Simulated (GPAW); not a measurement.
# Na2S (Fm-3m): changed settings of a GW run in GPAW

What do changed inputs do to GW on Na2S (Fm-3m)?

Main program and level: GPAW 26.7.0; PBE and many-body steps on it, plane waves.

The database entry behind the starting cell differs from later determinations by our own check (about 0.15 % long), so it need not match the best structure at ambient conditions.

### Step 1. Set-up

It takes space group Fm-3m (No. 225, cubic). Conventional cell: a = 6.547 Å, b = 6.547 Å, c = 6.547 Å, α = 90.00°, β = 90.00°, γ = 90.00°. Nearest to Na lie 4 S at 2.83 Å. Nearest to S lie 8 Na at 2.83 Å. Farther neighbours and most contacts between anions are not listed.

Structure file:

```cif
data_structure
_symmetry_space_group_name_H-M 'P 1'
_symmetry_Int_Tables_number 1
_cell_length_a 4.6294
_cell_length_b 4.6294
_cell_length_c 4.6294
_cell_angle_alpha 60.000
_cell_angle_beta 60.000
_cell_angle_gamma 60.000
_cell_volume 70.16
loop_
_atom_site_label
_atom_site_type_symbol
_atom_site_fract_x
_atom_site_fract_y
_atom_site_fract_z
_atom_site_occupancy
Na1 Na 0.25000 0.25000 0.25000 1
Na2 Na 0.75000 0.75000 0.75000 1
S3 S 0.00000 0.00000 0.00000 1
```

The cell and positions come from the Crystallography Open Database and are kept as given unless a step says otherwise.

### Step 2. Base

This step: GPAW 26.7.0; G0W0 on PBE, plane waves, PAW.

G0W0 replaces the xc potential by the self-energy, built once from these orbitals. Only a window of levels is corrected, while the sums run over the empty bands that the input names.

Contents of run.py:

```python
import json
import numpy as np
from gpaw.mpi import world
from gpaw.response.g0w0 import G0W0

gw = G0W0('full.gpw',
    filename='gw',
    kpts=[0],
    bands=(8, 12),
    ecut=80,
    nbands=113,
    integrate_gamma='WS',
    ppa=True)
gw.calculate()
res = {mode: {k: v for k, v in r.items() if k != 'sigma_eskwn'}
       for mode, r in gw.all_results.items()}

if world.rank == 0:
    with open('result.json', 'w') as f:
        json.dump(res, f, default=lambda x: x.tolist())
```

Command:

```console
> mpirun -n 4 gpaw python run.py
```

Numbers of over 12 decimals in the logs are rounded to 6 here.

The log of the run:

```text
Using integrator: PointIntegrator
FrequencyGridDescriptor(from 0.000+0.000j to 0.000+27.211j eV, 2 points)
Nonperiodic BCs:  [False False False]
Using integrator: PointIntegrator
FrequencyGridDescriptor(from 0.000+0.000j to 0.000+27.211j eV, 2 points)
Nonperiodic BCs:  [False False False]
  ___  _ _ _
 |   || | | |
 | | || | | |
 |__ ||_____|
 |___|

BZ k-points: Symmetries present (total): 48

  [... matrices ...]
64 k-points: 4 x 4 x 4 Monkhorst-Pack grid + [1/8,1/8,1/8]
8 k-points in the irreducible part of the Brillouin zone
       k-points in crystal coordinates                weights
   0:     0.00000000    0.00000000    0.00000000          1/64
   1:     0.25000000    0.25000000    0.00000000          6/64
   2:     0.25000000    0.25000000    0.25000000          8/64
   3:     0.50000000    0.25000000   -0.25000000          6/64
   4:     0.50000000    0.25000000    0.25000000         12/64
   5:     0.50000000    0.50000000    0.00000000          3/64
   6:     0.50000000    0.50000000    0.25000000         24/64
   7:     0.50000000    0.50000000    0.50000000          4/64

Distributing spins, k-points and bands (1 x 1 x 4) over 4 processes
Number of blocks: 1

Quasi particle states:
k-points (IBZ indices): [0]
Band range: (8, 12)
  [... matrices ...]
Computational parameters:
Plane wave cut-off: 80 eV
Number of bands: 113
Coulomb cutoff: None
Broadening: 0.1 eV

fxc modes: GW
Kernel: RPA
Using Godby-Needs plasmon-pole approximation:
  Fitting energy: i*E0, E0 = 1.000 Hartree
Summing all q:

Calculating screened Coulomb potential
No Coulomb truncation
FrequencyGridDescriptor(from 0.000+0.000j to 0.000+27.211j eV, 2 points)
Removing empty qpoint cache files...

Calculating chi0 body with:
    Ground state adapter containing:
    Number of spins: 1
    Number of kpoints: 64
    Number of irreducible kpoints: 8
    Number of completely occupied states: 10
    Number of partially occupied states: 10
    Occupied states memory: 2.109375 M / cpu

    Linear response parametrization:
    q_c: [0.0, 0.0, 0.0]
    Number of frequency points: 2
    Planewave cutoff: 80.0
    Number of bands: 113
    Number of planewaves: 113
    Broadening (eta): 1e-06
    comm.size: 4
    kncomm.size: 4
    blockcomm.size: 1

    Memory estimate of potentially large arrays:
        chi0_wGG: 0.389679 M / cpu
Integrating chi0 body.

Symmetries of q_c:
    Direct symmetries (Uq -> q): 48
    Indirect symmetries (TUq -> q): 0
In total 48 allowed symmetries.

  [... matrices ...]
8 groups of equivalent kpoints. 87.5% reduction.

Integral kind: response function
Integrating chi0 head and wings.

Symmetries of q_c:
    Direct symmetries (Uq -> q): 48
    Indirect symmetries (TUq -> q): 0
In total 48 allowed symmetries.

  [... matrices ...]
8 groups of equivalent kpoints. 87.5% reduction.

Integral kind: response function wings

Calculating chi0 body with:
    Ground state adapter containing:
    Number of spins: 1
    Number of kpoints: 64
    Number of irreducible kpoints: 8
    Number of completely occupied states: 10
    Number of partially occupied states: 10
    Occupied states memory: 2.109375 M / cpu

    Linear response parametrization:
[... the further q-points ...]

Results:
f:      Occupation numbers
eps:     KS-eigenvalues [eV]
vxc:     KS vxc [eV]
exx:     Exact exchange [eV]
sigma:   Self-energies [eV]
dsigma:  Self-energy derivatives
Z:       Renormalization factors
qp:      QP-energies [eV]

k-point 0 (0): (0.000, 0.000, 0.000)                GW
band       f     eps     vxc     exx   sigma  dsigma       Z      qp
                                                                   GW
   8   1.000   0.267 -13.995 -17.273   1.852  -0.286   0.778  -0.841
   9   1.000   0.267 -13.995 -17.273   1.852  -0.286   0.778  -0.841
  10   0.000   2.757  -8.303  -4.961  -2.838  -0.200   0.834   3.177
  11   0.000   7.994  -9.177  -4.697  -3.424  -0.207   0.829   8.868
```

Elapsed: 19 s, on 4 MPI ranks of Arm Neoverse V2, shared host; peak memory 1.1 GiB.

Numbers from this step:

```yaml
g0w0_gap_on_the_points_computed: 4.019 eV
least_direct_g0w0_gap_on_the_computed_points: 4.019 eV
z_at_the_valence_top: 0.7776
z_at_the_conduction_bottom: 0.8335
starting_gap_on_the_mesh: 2.490 eV
k_of_the_valence_top: 0, 0, 0
k_of_the_conduction_bottom: 0, 0, 0
```

The gap on the mesh goes from 2.49 eV to 4.02 eV, a correction of +1.53 eV.

### Step 3. Wider window of levels

run.py, as its differences from that of step 2:

```diff
@@ -8,3 +8,3 @@
     kpts=[0],
-    bands=(8, 12),
+    bands=(4, 14),
     ecut=80,
```

Command:

```console
> mpirun -n 4 gpaw python run.py
```

The log of the run:

```text
Using integrator: PointIntegrator
FrequencyGridDescriptor(from 0.000+0.000j to 0.000+27.211j eV, 2 points)
Nonperiodic BCs:  [False False False]
Using integrator: PointIntegrator
FrequencyGridDescriptor(from 0.000+0.000j to 0.000+27.211j eV, 2 points)
Nonperiodic BCs:  [False False False]
  ___  _ _ _
 |   || | | |
 | | || | | |
 |__ ||_____|
 |___|

BZ k-points: Symmetries present (total): 48

  [... matrices ...]
64 k-points: 4 x 4 x 4 Monkhorst-Pack grid + [1/8,1/8,1/8]
8 k-points in the irreducible part of the Brillouin zone
       k-points in crystal coordinates                weights
   0:     0.00000000    0.00000000    0.00000000          1/64
   1:     0.25000000    0.25000000    0.00000000          6/64
   2:     0.25000000    0.25000000    0.25000000          8/64
[...]
6:     0.50000000    0.50000000    0.25000000         24/64
   7:     0.50000000    0.50000000    0.50000000          4/64

Distributing spins, k-points and bands (1 x 1 x 10) over 4 processes
Number of blocks: 1

Quasi particle states:
k-points (IBZ indices): [0]
Band range: (4, 14)
  [... matrices ...]
Computational parameters:
Plane wave cut-off: 80 eV
Number of bands: 113
Coulomb cutoff: None
Broadening: 0.1 eV

fxc modes: GW
Kernel: RPA
Using Godby-Needs plasmon-pole approximation:
  Fitting energy: i*E0, E0 = 1.000 Hartree
Summing all q:

Calculating screened Coulomb potential
No Coulomb truncation
FrequencyGridDescriptor(from 0.000+0.000j to 0.000+27.211j eV, 2 points)
Removing empty qpoint cache files...

Calculating chi0 body with:
    Ground state adapter containing:
    Number of spins: 1
    Number of kpoints: 64
    Number of irreducible kpoints: 8
    Number of completely occupied states: 10
    Number of partially occupied states: 10
    Occupied states memory: 2.109375 M / cpu

    Linear response parametrization:
    q_c: [0.0, 0.0, 0.0]
    Number of frequency points: 2
    Planewave cutoff: 80.0
    Number of bands: 113
    Number of planewaves: 113
    Broadening (eta): 1e-06
    comm.size: 4
    kncomm.size: 4
    blockcomm.size: 1

    Memory estimate of potentially large arrays:
        chi0_wGG: 0.389679 M / cpu
Integrating chi0 body.

Symmetries of q_c:
    Direct symmetries (Uq -> q): 48
    Indirect symmetries (TUq -> q): 0
In total 48 allowed symmetries.

  [... matrices ...]
8 groups of equivalent kpoints. 87.5% reduction.

Integral kind: response function
Integrating chi0 head and wings.

Symmetries of q_c:
    Direct symmetries (Uq -> q): 48
    Indirect symmetries (TUq -> q): 0
In total 48 allowed symmetries.

  [... matrices ...]
8 groups of equivalent kpoints. 87.5% reduction.

Integral kind: response function wings

Calculating chi0 body with:
    Ground state adapter containing:
    Number of spins: 1
    Number of kpoints: 64
    Number of irreducible kpoints: 8
    Number of completely occupied states: 10
    Number of partially occupied states: 10
    Occupied states memory: 2.109375 M / cpu

    Linear response parametrization:
[... the further q-points ...]

Results:
f:      Occupation numbers
eps:     KS-eigenvalues [eV]
vxc:     KS vxc [eV]
exx:     Exact exchange [eV]
sigma:   Self-energies [eV]
dsigma:  Self-energy derivatives
Z:       Renormalization factors
qp:      QP-energies [eV]

k-point 0 (0): (0.000, 0.000, 0.000)                GW
band       f     eps     vxc     exx   sigma  dsigma       Z      qp
                                                                   GW
   4   1.000 -21.917 -32.225 -45.229   5.125  -0.251   0.799 -28.214
   5   1.000 -21.917 -32.225 -45.229   5.125  -0.251   0.799 -28.214
   6   1.000  -9.869 -15.696 -23.427   7.050  -1.081   0.480 -10.197
[...]
12   0.000   7.994  -9.177  -4.697  -3.424  -0.207   0.829   8.868
  13   0.000   7.994  -9.177  -4.697  -3.424  -0.207   0.829   8.868
```

The job ended after 25 s (4 MPI ranks; peak memory 1.1 GiB; 1.7 min of CPU time).

Numbers from this step:

* G0W0 gap on the points computed: 4.019 eV
* least direct G0W0 gap on the computed points: 4.019 eV
* Z at the valence top: 0.7776
* Z at the conduction bottom: 0.8335
* starting gap on the mesh: 2.490 eV
* k of the valence top: 0, 0, 0
* k of the conduction bottom: 0, 0, 0

Against G0W0 in GPAW (4×4×4 mesh, 113 bands, screening to 80 eV, Godby-Needs plasmon pole), the gap moves by −0.0001 eV.

### Step 4. Low response cutoff

run.py, as its differences from that of step 3:

```diff
@@ -8,4 +8,4 @@
     kpts=[0],
-    bands=(4, 14),
-    ecut=80,
+    bands=(8, 12),
+    ecut=10,
     nbands=113,
```

Command:

```console
> mpirun -n 4 gpaw python run.py
```

The log of the run:

```text
Using integrator: PointIntegrator
FrequencyGridDescriptor(from 0.000+0.000j to 0.000+27.211j eV, 2 points)
Nonperiodic BCs:  [False False False]
Using integrator: PointIntegrator
FrequencyGridDescriptor(from 0.000+0.000j to 0.000+27.211j eV, 2 points)
Nonperiodic BCs:  [False False False]
  ___  _ _ _
 |   || | | |
 | | || | | |
 |__ ||_____|
 |___|

BZ k-points: Symmetries present (total): 48

  [... matrices ...]
64 k-points: 4 x 4 x 4 Monkhorst-Pack grid + [1/8,1/8,1/8]
8 k-points in the irreducible part of the Brillouin zone
       k-points in crystal coordinates                weights
   0:     0.00000000    0.00000000    0.00000000          1/64
   1:     0.25000000    0.25000000    0.00000000          6/64
   2:     0.25000000    0.25000000    0.25000000          8/64
[...]
6:     0.50000000    0.50000000    0.25000000         24/64
   7:     0.50000000    0.50000000    0.50000000          4/64

Distributing spins, k-points and bands (1 x 1 x 4) over 4 processes
Number of blocks: 1

Quasi particle states:
k-points (IBZ indices): [0]
Band range: (8, 12)
  [... matrices ...]
Computational parameters:
Plane wave cut-off: 10 eV
Number of bands: 113
Coulomb cutoff: None
Broadening: 0.1 eV

fxc modes: GW
Kernel: RPA
Using Godby-Needs plasmon-pole approximation:
  Fitting energy: i*E0, E0 = 1.000 Hartree
Summing all q:

Calculating screened Coulomb potential
No Coulomb truncation
FrequencyGridDescriptor(from 0.000+0.000j to 0.000+27.211j eV, 2 points)
Removing empty qpoint cache files...

Calculating chi0 body with:
    Ground state adapter containing:
    Number of spins: 1
    Number of kpoints: 64
    Number of irreducible kpoints: 8
    Number of completely occupied states: 10
    Number of partially occupied states: 10
    Occupied states memory: 2.109375 M / cpu

    Linear response parametrization:
    q_c: [0.0, 0.0, 0.0]
    Number of frequency points: 2
    Planewave cutoff: 10.0
    Number of bands: 113
    Number of planewaves: 1
    Broadening (eta): 1e-06
    comm.size: 4
    kncomm.size: 4
    blockcomm.size: 1

    Memory estimate of potentially large arrays:
        chi0_wGG: 3.0517578125e-05 M / cpu
Integrating chi0 body.

Symmetries of q_c:
    Direct symmetries (Uq -> q): 48
    Indirect symmetries (TUq -> q): 0
In total 48 allowed symmetries.

  [... matrices ...]
8 groups of equivalent kpoints. 87.5% reduction.

Integral kind: response function
Integrating chi0 head and wings.

Symmetries of q_c:
    Direct symmetries (Uq -> q): 48
    Indirect symmetries (TUq -> q): 0
In total 48 allowed symmetries.

  [... matrices ...]
8 groups of equivalent kpoints. 87.5% reduction.

Integral kind: response function wings

Calculating chi0 body with:
    Ground state adapter containing:
    Number of spins: 1
    Number of kpoints: 64
    Number of irreducible kpoints: 8
    Number of completely occupied states: 10
    Number of partially occupied states: 10
    Occupied states memory: 2.109375 M / cpu

    Linear response parametrization:
[... the further q-points ...]

Results:
f:      Occupation numbers
eps:     KS-eigenvalues [eV]
vxc:     KS vxc [eV]
exx:     Exact exchange [eV]
sigma:   Self-energies [eV]
dsigma:  Self-energy derivatives
Z:       Renormalization factors
qp:      QP-energies [eV]

k-point 0 (0): (0.000, 0.000, 0.000)                GW
band       f     eps     vxc     exx   sigma  dsigma       Z      qp
                                                                   GW
   8   1.000   0.267 -13.995 -17.273   2.351  -0.221   0.819  -0.492
   9   1.000   0.267 -13.995 -17.273   2.351  -0.221   0.819  -0.492
  10   0.000   2.757  -8.303  -4.961  -2.713  -0.194   0.838   3.284
  11   0.000   7.994  -9.177  -4.697  -3.132  -0.195   0.837   9.122
```

Run time: 16 s. Hardware: 4 MPI ranks; peak memory 1.1 GiB.

Numbers from this step:

```
G0W0 gap on the points computed              : 3.776 eV
least direct G0W0 gap on the computed points : 3.776 eV
Z at the valence top                         : 0.8191
Z at the conduction bottom                   : 0.8377
starting gap on the mesh                     : 2.490 eV
k of the valence top                         : 0, 0, 0
k of the conduction bottom                   : 0, 0, 0
```

### Step 5. Fewer bands

run.py, as its differences from that of step 4:

```diff
@@ -9,4 +9,4 @@
     bands=(8, 12),
-    ecut=10,
-    nbands=113,
+    ecut=80,
+    nbands=20,
     integrate_gamma='WS',
```

Command:

```console
> mpirun -n 4 gpaw python run.py
```

The log of the run:

```text
Using integrator: PointIntegrator
FrequencyGridDescriptor(from 0.000+0.000j to 0.000+27.211j eV, 2 points)
Nonperiodic BCs:  [False False False]
Using integrator: PointIntegrator
FrequencyGridDescriptor(from 0.000+0.000j to 0.000+27.211j eV, 2 points)
Nonperiodic BCs:  [False False False]
  ___  _ _ _
 |   || | | |
 | | || | | |
 |__ ||_____|
 |___|

BZ k-points: Symmetries present (total): 48

  [... matrices ...]
64 k-points: 4 x 4 x 4 Monkhorst-Pack grid + [1/8,1/8,1/8]
8 k-points in the irreducible part of the Brillouin zone
       k-points in crystal coordinates                weights
   0:     0.00000000    0.00000000    0.00000000          1/64
   1:     0.25000000    0.25000000    0.00000000          6/64
   2:     0.25000000    0.25000000    0.25000000          8/64
[...]
6:     0.50000000    0.50000000    0.25000000         24/64
   7:     0.50000000    0.50000000    0.50000000          4/64

Distributing spins, k-points and bands (1 x 1 x 4) over 4 processes
Number of blocks: 1

Quasi particle states:
k-points (IBZ indices): [0]
Band range: (8, 12)
  [... matrices ...]
Computational parameters:
Plane wave cut-off: 80 eV
Number of bands: 20
Coulomb cutoff: None
Broadening: 0.1 eV

fxc modes: GW
Kernel: RPA
Using Godby-Needs plasmon-pole approximation:
  Fitting energy: i*E0, E0 = 1.000 Hartree
Summing all q:

Calculating screened Coulomb potential
No Coulomb truncation
FrequencyGridDescriptor(from 0.000+0.000j to 0.000+27.211j eV, 2 points)
Removing empty qpoint cache files...

Calculating chi0 body with:
    Ground state adapter containing:
    Number of spins: 1
    Number of kpoints: 64
    Number of irreducible kpoints: 8
    Number of completely occupied states: 10
    Number of partially occupied states: 10
    Occupied states memory: 2.109375 M / cpu

    Linear response parametrization:
    q_c: [0.0, 0.0, 0.0]
    Number of frequency points: 2
    Planewave cutoff: 80.0
    Number of bands: 20
    Number of planewaves: 113
    Broadening (eta): 1e-06
    comm.size: 4
    kncomm.size: 4
    blockcomm.size: 1

    Memory estimate of potentially large arrays:
        chi0_wGG: 0.389679 M / cpu
Integrating chi0 body.

Symmetries of q_c:
    Direct symmetries (Uq -> q): 48
    Indirect symmetries (TUq -> q): 0
In total 48 allowed symmetries.

  [... matrices ...]
8 groups of equivalent kpoints. 87.5% reduction.

Integral kind: response function
Integrating chi0 head and wings.

Symmetries of q_c:
    Direct symmetries (Uq -> q): 48
    Indirect symmetries (TUq -> q): 0
In total 48 allowed symmetries.

  [... matrices ...]
8 groups of equivalent kpoints. 87.5% reduction.

Integral kind: response function wings

Calculating chi0 body with:
    Ground state adapter containing:
    Number of spins: 1
    Number of kpoints: 64
    Number of irreducible kpoints: 8
    Number of completely occupied states: 10
    Number of partially occupied states: 10
    Occupied states memory: 2.109375 M / cpu

    Linear response parametrization:
[... the further q-points ...]

Results:
f:      Occupation numbers
eps:     KS-eigenvalues [eV]
vxc:     KS vxc [eV]
exx:     Exact exchange [eV]
sigma:   Self-energies [eV]
dsigma:  Self-energy derivatives
Z:       Renormalization factors
qp:      QP-energies [eV]

k-point 0 (0): (0.000, 0.000, 0.000)                GW
band       f     eps     vxc     exx   sigma  dsigma       Z      qp
                                                                   GW
   8   1.000   0.267 -13.995 -17.273   2.786  -0.285   0.779  -0.116
   9   1.000   0.267 -13.995 -17.273   2.787  -0.284   0.779  -0.115
  10   0.000   2.757  -8.303  -4.961  -2.158  -0.198   0.835   3.746
  11   0.000   7.994  -9.177  -4.697  -2.256  -0.206   0.829   9.837
```

Wall time 6.4 s (4 MPI ranks); peak memory 1.1 GiB; 25 s of CPU time.

Numbers from this step:

| Item | Value |
| --- | --- |
| G0W0 gap on the points computed | 3.860 eV |
| least direct G0W0 gap on the computed points | 3.860 eV |
| Z at the valence top | 0.7785 |
| Z at the conduction bottom | 0.8347 |
| starting gap on the mesh | 2.490 eV |
| k of the valence top | 0, 0, 0 |
| k of the conduction bottom | 0, 0, 0 |

(Continued in part 2 of 2.)

[Paths, hosts, dates, memory and timing lines, banners, echoed tables and standing remarks are left out of the program output.]

[Logs are printed without paths, hosts, clocks, repeated set-up lines and the standing remarks that a program may print on its own settings, such as how far it seeks lower states.]

[Runs of the session that timed out or met a known fault of the program may be left out.]

[Hosts, paths, dates, database ids (printed as entryN), source tags and the programs' standing remarks are cut or masked in the printed files.]
